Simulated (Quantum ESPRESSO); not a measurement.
# The (100) face of fcc Pb (6-atom slab): surface electronic structure, part 4 of 5

Wanted: the bands by layer, the work function or ionisation potential, and valence spectra of the (100) face of fcc Pb (6-atom slab). Spin–orbit coupling is left out of the bands unless a step names it.

Quantum ESPRESSO 7.5; DFT, PBEsol, plane waves, ultrasoft GBRV pseudopotentials, scalar-relativistic.

So far, work function, upper face (eV): step 4 (planar potential and vacuum level) 3.84.

## (6) Bands by layer

The bands are solved at chosen points on the fixed potential, and their plane-wave coefficients give each state's share by layer.

File bands.in:

```
&control
  calculation = 'bands'
  prefix = 'pes'
  outdir = './tmp'
  pseudo_dir = './pp'
  verbosity = 'high'
/
&system
  ibrav = 0
  nat = 6
  ntyp = 1
  ecutwfc = 40.0
  ecutrho = 200.0
  occupations = 'smearing'
  nbnd = 53
  smearing = 'fd'
  degauss = 0.00367
/
&electrons
  conv_thr = 3.6e-08
  mixing_beta = 0.3
  electron_maxstep = 120
  mixing_mode = 'local-TF'
  diago_full_acc = .true.
/
ATOMIC_SPECIES
Pb 207.2000 pb_pbesol_v1.uspp.F.UPF
CELL_PARAMETERS angstrom
 3.500206660 0.000000000 0.000000000
 -3.500206660 3.500206660 0.000000000
 0.000000000 0.000000000 26.375100250
ATOMIC_POSITIONS crystal
Pb 1.000000000 1.000000000 0.727790420
Pb 1.000000000 0.500000000 0.642834510
Pb 1.000000000 1.000000000 0.546919630
Pb 1.000000000 0.500000000 0.453080370
Pb 1.000000000 1.000000000 0.357165490
Pb 1.000000000 0.500000000 0.272209580
K_POINTS crystal
37
 0.50000000 0.00000000 0.00000000 1
 0.45833333 0.00000000 0.00000000 1
 0.41666667 0.00000000 0.00000000 1
 0.37500000 0.00000000 0.00000000 1
 0.33333333 0.00000000 0.00000000 1
 0.29166667 0.00000000 0.00000000 1
 ! [... 29 more points ...]
 0.05555556 0.05555556 0.00000000 1
 0.02777778 0.02777778 0.00000000 1
```

Started as:

```sh
$ OMP_NUM_THREADS=1 mpirun -n 4 pw.x -nk 4 -in bands.in > bands.out
```

Output:

```text
[banner, memory and clock lines left out]
Program PWSCF v.7.5 starts

          URL

     Atomic positions and unit cell read from directory:
     ./tmp/pes.save/

     Message from routine setup:
     using ibrav=0 with symmetry is DISCOURAGED, use correct ibrav instead

     G-vector sticks info

     bravais-lattice index     =            0
     lattice parameter (alat)  =       6.6144  a.u.
     unit-cell volume          =    2180.6105 (a.u.)^3
     number of atoms/cell      =            6
     number of atomic types    =            1
     number of electrons       =        84.00
     number of Kohn-Sham states=           53
     kinetic-energy cutoff     =      40.0000  Ry
     charge density cutoff     =     200.0000  Ry
     Exchange-correlation= SLA  PW   PSX  PSC
                           (   1   4  10   8   0   0   0)

     celldm(1)=   6.614432  celldm(2)=   0.000000  celldm(3)=   0.000000
     celldm(4)=   0.000000  celldm(5)=   0.000000  celldm(6)=   0.000000

     crystal axes: (cart. coord. in units of alat)
               a(1) = (   1.000000   0.000000   0.000000 )
               a(2) = (  -1.000000   1.000000   0.000000 )
               a(3) = (   0.000000   0.000000   7.535298 )

     reciprocal axes: (cart. coord. in units 2 pi/alat)
               b(1) = (  1.000000  1.000000 -0.000000 )
               b(2) = (  0.000000  1.000000  0.000000 )
               b(3) = (  0.000000 -0.000000  0.132709 )

     PseudoPot. # 1 for Pb read from file:
     ./pp/pb_pbesol_v1.uspp.F.UPF
     Pseudo is Ultrasoft + core correction, Zval = 14.0
     Generated by new atomic code, or converted to UPF format
     Using radial grid of  899 points,  6 beta functions with:
                l(1) =   0
                l(2) =   0
                l(3) =   1
                l(4) =   1
                l(5) =   2
                l(6) =   2
     Q(r) pseudized with  6 coefficients,  rinner =    1.000   1.000   1.000
                                                       1.000   1.000

     atomic species   valence    mass     pseudopotential
     Pb               14.00   207.20000     Pb( 1.00)

     16 Sym. Ops., with inversion, found ( 8 have fractional translation)

                                    s                        frac. trans.

      isym =  1     identity

 cryst.   s( 1) = (     1          0          0      )
                  (     0          1          0      )
                  (     0          0          1      )

 cart.    s( 1) = (  1.0000000  0.0000000  0.0000000 )
                  (  0.0000000  1.0000000  0.0000000 )
                  (  0.0000000  0.0000000  1.0000000 )

      isym =  2     180 deg rotation - cart. axis [0,0,1]

 cryst.   s( 2) = (    -1          0          0      )
                  (     0         -1          0      )
                  (     0          0          1      )

 cart.    s( 2) = ( -1.0000000  0.0000000  0.0000000 )
                  (  0.0000000 -1.0000000  0.0000000 )
                  (  0.0000000  0.0000000  1.0000000 )

      isym =  3     180 deg rotation - cart. axis [0,1,0]

 cryst.   s( 3) = (    -1          0          0      )    f =(  0.0000000 )
                  (     2          1          0      )       (  0.5000000 )
                  (     0          0         -1      )       ( -0.0000000 )

 cart.    s( 3) = ( -1.0000000  0.0000000  0.0000000 )    f =( -0.5000000 )
                  (  0.0000000  1.0000000  0.0000000 )       (  0.5000000 )
                  (  0.0000000  0.0000000 -1.0000000 )       ( -0.0000000 )

      isym =  4     180 deg rotation - cart. axis [1,0,0]

 cryst.   s( 4) = (     1          0          0      )    f =(  0.0000000 )
                  (    -2         -1          0      )       (  0.5000000 )
                  (     0          0         -1      )       ( -0.0000000 )

 cart.    s( 4) = (  1.0000000  0.0000000  0.0000000 )    f =( -0.5000000 )
                  (  0.0000000 -1.0000000  0.0000000 )       (  0.5000000 )
                  (  0.0000000  0.0000000 -1.0000000 )       ( -0.0000000 )

      isym =  5     180 deg rotation - cart. axis [1,1,0]

 cryst.   s( 5) = (     1          1          0      )    f =(  0.0000000 )
                  (     0         -1          0      )       (  0.5000000 )
                  (     0          0         -1      )       ( -0.0000000 )

 cart.    s( 5) = (  0.0000000  1.0000000  0.0000000 )    f =( -0.5000000 )
                  (  1.0000000  0.0000000  0.0000000 )       (  0.5000000 )
                  (  0.0000000  0.0000000 -1.0000000 )       ( -0.0000000 )

      isym =  6     180 deg rotation - cart. axis [1,-1,0]

 cryst.   s( 6) = (    -1         -1          0      )    f =(  0.0000000 )
                  (     0          1          0      )       (  0.5000000 )
                  (     0          0         -1      )       ( -0.0000000 )

 cart.    s( 6) = (  0.0000000 -1.0000000  0.0000000 )    f =( -0.5000000 )
                  ( -1.0000000  0.0000000  0.0000000 )       (  0.5000000 )
                  (  0.0000000  0.0000000 -1.0000000 )       ( -0.0000000 )

      isym =  7      90 deg rotation - cart. axis [0,0,-1]

 cryst.   s( 7) = (    -1         -1          0      )
                  (     2          1          0      )
                  (     0          0          1      )

 cart.    s( 7) = (  0.0000000  1.0000000  0.0000000 )
                  ( -1.0000000  0.0000000  0.0000000 )
                  (  0.0000000  0.0000000  1.0000000 )

      isym =  8      90 deg rotation - cart. axis [0,0,1]

 cryst.   s( 8) = (     1          1          0      )
                  (    -2         -1          0      )
                  (     0          0          1      )

 cart.    s( 8) = (  0.0000000 -1.0000000  0.0000000 )
                  (  1.0000000  0.0000000  0.0000000 )
                  (  0.0000000  0.0000000  1.0000000 )

      isym =  9     inversion

 cryst.   s( 9) = (    -1          0          0      )    f =(  0.0000000 )
[...]
cart.    s( 9) = ( -1.0000000  0.0000000  0.0000000 )    f =( -0.5000000 )
[...]
isym = 10     inv. 180 deg rotation - cart. axis [0,0,1]

 cryst.   s(10) = (     1          0          0      )    f =(  0.0000000 )
[...]
cart.    s(10) = (  1.0000000  0.0000000  0.0000000 )    f =( -0.5000000 )
[...]
isym = 11     inv. 180 deg rotation - cart. axis [0,1,0]

 cryst.   s(11) = (     1          0          0      )
[...]
cart.    s(11) = (  1.0000000  0.0000000  0.0000000 )
[...]
isym = 12     inv. 180 deg rotation - cart. axis [1,0,0]

 cryst.   s(12) = (    -1          0          0      )
[...]
k(   13) = (   0.0000000   0.0000000   0.0000000), wk =   0.0540541
        k(   14) = (   0.0000000   0.0625000   0.0000000), wk =   0.0540541
        k(   15) = (   0.0000000   0.1250000   0.0000000), wk =   0.0540541
        k(   16) = (   0.0000000   0.1875000   0.0000000), wk =   0.0540541
[...]
cryst. coord.
[...]
k(   30) = (   0.2222222   0.2222222   0.0000000), wk =   0.0540541
        k(   31) = (   0.1944444   0.1944444   0.0000000), wk =   0.0540541
        k(   32) = (   0.1666667   0.1666667   0.0000000), wk =   0.0540541
        k(   33) = (   0.1388889   0.1388889   0.0000000), wk =   0.0540541
        k(   34) = (   0.1111111   0.1111111   0.0000000), wk =   0.0540541
        k(   35) = (   0.0833333   0.0833333   0.0000000), wk =   0.0540541
        k(   36) = (   0.0555556   0.0555556   0.0000000), wk =   0.0540541
        k(   37) = (   0.0277778   0.0277778   0.0000000), wk =   0.0540541

     Dense  grid:   104097 G-vectors     FFT dimensions: (  30,  48, 225)

     Smooth grid:    74497 G-vectors     FFT dimensions: (  27,  40, 216)

     Dynamical RAM for                 wfc:       7.53 MB

     Dynamical RAM for     wfc (w. buffer):       7.53 MB

     Dynamical RAM for           str. fact:       1.59 MB

     Dynamical RAM for           local pot:       0.00 MB

     Dynamical RAM for          nlocal pot:      15.35 MB

     Dynamical RAM for                qrad:       1.14 MB

     Dynamical RAM for          rho,v,vnew:      12.18 MB

     Dynamical RAM for           G-vectors:       6.52 MB

     Dynamical RAM for          h,s,v(r/c):       0.51 MB

     Dynamical RAM for          <psi|beta>:       0.09 MB

     Dynamical RAM for                 psi:      15.07 MB

     Dynamical RAM for                hpsi:      15.07 MB

     Dynamical RAM for                spsi:      15.07 MB

     Dynamical RAM for      wfcinit/wfcrot:      15.13 MB

     Dynamical RAM for           addusdens:      77.43 MB

     Check: negative core charge=   -0.000008

     The potential is recalculated from file :
     ./tmp/pes.save/charge-density

     negative rho (up, down):  1.032E-01 0.000E+00
     Starting wfcs are   54 randomized atomic wfcs

     Band Structure Calculation
     Davidson diagonalization with overlap

     Computing kpt #:     1  of    10 on this pool

     Computing kpt #:     2  of    10 on this pool

     Computing kpt #:     3  of    10 on this pool

     Computing kpt #:     4  of    10 on this pool

     Computing kpt #:     5  of    10 on this pool

     Computing kpt #:     6  of    10 on this pool

     Computing kpt #:     7  of    10 on this pool

     Computing kpt #:     8  of    10 on this pool

     Computing kpt #:     9  of    10 on this pool

     Computing kpt #:    10  of    10 on this pool
     c_bands:  1 eigenvalues not converged

     ethr =  4.29E-11,  avg # of iterations =104.6

     End of band structure calculation

          k = 0.5000 0.5000 0.0000 (  9316 PWs)   bands (ev):

   -12.5987 -12.5987 -12.5531 -12.5531 -12.5124 -12.5124 -12.4733 -12.4733
   -12.4704 -12.4704 -12.4459 -12.4459 -12.3116 -12.3116 -12.2562 -12.2562
   -12.1919 -12.1919 -12.1605 -12.1605 -12.1532 -12.1532 -12.1502 -12.1502
   -12.1279 -12.1279 -12.1268 -12.1268 -12.0897 -12.0897  -2.1531  -2.1531
    -2.1098  -2.1098  -2.0134  -2.0134   1.3878   1.3878   1.7622   1.7622
     2.6310   2.6310   4.0296   4.0296   5.0520   5.0520   5.3790   5.3790
     5.6873   5.6873   6.2722   6.2722   6.6056

          k = 0.4583 0.4583 0.0000 (  9336 PWs)   bands (ev):

   -12.5961 -12.5926 -12.5516 -12.5509 -12.5079 -12.5063 -12.4856 -12.4691
   -12.4683 -12.4598 -12.4442 -12.4345 -12.3116 -12.3114 -12.2589 -12.2585
   -12.1958 -12.1929 -12.1690 -12.1609 -12.1592 -12.1551 -12.1545 -12.1527
   -12.1395 -12.1327 -12.1300 -12.1224 -12.0961 -12.0961  -2.4020  -2.3124
    -2.1850  -2.1518  -2.0833  -2.0702   1.4440   1.6962   1.8178   1.9917
     2.6679   2.6853   3.7021   4.0824   4.6884   5.3675   5.4317   5.4409
     5.6308   6.0994   6.3188   6.3270   6.5015

          k = 0.4167 0.4167 0.0000 (  9340 PWs)   bands (ev):

   -12.5884 -12.5746 -12.5450 -12.5446 -12.4958 -12.4935 -12.4906 -12.4653
   -12.4570 -12.4481 -12.4363 -12.4095 -12.3118 -12.3106 -12.2666 -12.2655
   -12.2064 -12.1965 -12.1921 -12.1765 -12.1678 -12.1665 -12.1632 -12.1618
   -12.1595 -12.1429 -12.1392 -12.1235 -12.1129 -12.1119  -2.9818  -2.8238
[...]
6.1490   6.2183   6.4903   6.5172   7.0821

          k = 0.3750 0.3750 0.0000 (  9302 PWs)   bands (ev):

[...]
6.6473   6.7594   6.7957   7.1099   7.5727

          k = 0.3333 0.3333 0.0000 (  9290 PWs)   bands (ev):

[...]
6.8488   7.1295   7.4658   7.7661   8.1815

          k = 0.2917 0.2917 0.0000 (  9305 PWs)   bands (ev):

[...]
6.6534   7.5939   8.1944   8.2579   8.8786

          k = 0.2500 0.2500 0.0000 (  9311 PWs)   bands (ev):

[...]
7.1864   7.9924   8.1439   9.0948   9.3111

          k = 0.2083 0.2083 0.0000 (  9335 PWs)   bands (ev):

[...]
7.7941   7.8185   8.7678   8.9547   9.0801

          k = 0.1667 0.1667 0.0000 (  9353 PWs)   bands (ev):

[...]
8.4134   8.4635   8.6104   8.8174   9.4487

          k = 0.1250 0.1250 0.0000 (  9355 PWs)   bands (ev):

[...]
8.3416   8.3869   9.1733   9.4023   9.8006

          k = 0.0833 0.0833 0.0000 (  9349 PWs)   bands (ev):

[...]
8.5302   8.6630   9.5571   9.6181   9.8824

          k = 0.0417 0.0417 0.0000 (  9355 PWs)   bands (ev):

[...]
8.7061   9.1265   9.4632   9.9142  10.1292

          k = 0.0000 0.0000 0.0000 (  9373 PWs)   bands (ev):

[...]
8.6555   9.3866   9.3866   9.7506  10.0579

          k = 0.0000 0.0625 0.0000 (  9341 PWs)   bands (ev):

[...]
8.6545   9.3423   9.4278   9.7370  10.0447

          k = 0.0000 0.1250 0.0000 (  9367 PWs)   bands (ev):

[...]
8.1811   9.2476   9.4411   9.5472   9.6055

          k = 0.0000 0.1875 0.0000 (  9355 PWs)   bands (ev):

[...]
8.3969   8.4870   9.4087   9.6758   9.7310

[...]
k = 0.2222 0.4444 0.0000 (  9294 PWs)   bands (ev):

[...]
6.9865   7.1072   7.6110   8.0999   8.4830

          k = 0.1944 0.3889 0.0000 (  9294 PWs)   bands (ev):

[...]
7.6109   7.8710   7.9911   8.4779   8.8224

          k = 0.1667 0.3333 0.0000 (  9309 PWs)   bands (ev):

[...]
8.1570   8.3406   8.5448   8.9873   9.4325

          k = 0.1389 0.2778 0.0000 (  9318 PWs)   bands (ev):

[...]
7.9127   8.8315   9.0645   9.1808   9.3592

          k = 0.1111 0.2222 0.0000 (  9354 PWs)   bands (ev):

[...]
8.0233   8.6787   8.8103   9.2687   9.9590

          k = 0.0833 0.1667 0.0000 (  9370 PWs)   bands (ev):

[...]
8.3720   8.4649   8.8614   9.5943   9.8704

          k = 0.0556 0.1111 0.0000 (  9362 PWs)   bands (ev):

[...]
-5.9255  -4.6365  -3.3474  -2.4645   2.0588   3.2524   4.4380   5.3561
     5.8060   6.2548   6.5300   6.8651   7.2401   7.3578   8.1259   8.1843
     8.4440   8.8022   9.4337   9.6013   9.9543

          k = 0.0278 0.0556 0.0000 (  9348 PWs)   bands (ev):

   -12.5996 -12.5764 -12.5548 -12.5111 -12.5020 -12.4828 -12.4483 -12.4406
   -12.4340 -12.4187 -12.4147 -12.4052 -12.4044 -12.3728 -12.3600 -12.3562
   -12.3069 -12.2888 -12.2866 -12.2742 -12.2714 -12.2527 -12.2451 -12.2354
   -12.1527 -12.1517 -12.1427 -12.1365 -12.1274 -12.1202  -7.0958  -6.8244
    -6.0723  -4.7666  -3.4442  -2.5112   1.9095   3.2405   4.8150   6.1988
     6.4637   6.6699   6.7904   7.0513   7.6735   7.7379   7.9988   8.3035
     8.6978   9.1784   9.4630   9.8206  10.1209

     XML data file, pseudopotentials, collected wavefunctions

                                        0.00s GPU  (     988 calls)
```

Elapsed: 2.7 min, on 4 MPI ranks of Intel Xeon 6975P-C (Granite Rapids), shared host; 11 min of CPU time.

A(k,E), total over k along the path and E. Zero: Fermi level.

Ten even steps from '_' (0.0 eV⁻¹) to '@' (8.4 eV⁻¹), each cell a mean:
```
++++::----..====--....________::::..::--..--------::....____
--==::....----__..__............__..--==--::::::__::__......
**==..::::--::____......::--..::::..++++::--....__........::
==::..::::::......::__....__..::::::--..::..........::__..__
....----::::......__..________..----::__....::..........____
::--::..--::______..::________..----____::::....____..::____
::..--++++..______....::______..----..........______......__
__::++----::..............__......--::....::::..............
::==++++::________..--..::--::..::--::::..::..______..::__--
::==::..__..______..::________::==----::--::..______..::____
----..______........::--....::::::::--::::::__........::--..
++::________________....----::::..__::----____________....--
..____________________::....::..________________________--..
________________________----::____________________________--
____________________________________________________________
____________________________________________________________
____________________________________________________________
____________________________________________________________
____________________________________________________________
@@++--::..______________________..::________________________
--==::::............::________..----::__::::..........::____
__--::......________::::______==::..==++::....________::::__
```
Columns: k along the path (Å⁻¹) from 0 to 5.07 (not evenly spaced); rows upwards: E (eV) from -7.7 to 2.03.

[end of part 4 of 5]

[Logs are printed without paths, hosts, clocks, repeated set-up lines and the standing remarks that a program may print on its own settings, such as how far it seeks lower states.]

[Hosts, paths, dates, database ids (printed as entryN), source tags and the programs' standing remarks are cut or masked in the printed files.]

[Maps of the electrostatic potential energy from the unnamed code leave out the sawtooth potential of an applied field or a dipole correction, so their vacuum need not be flat; work functions include it.]
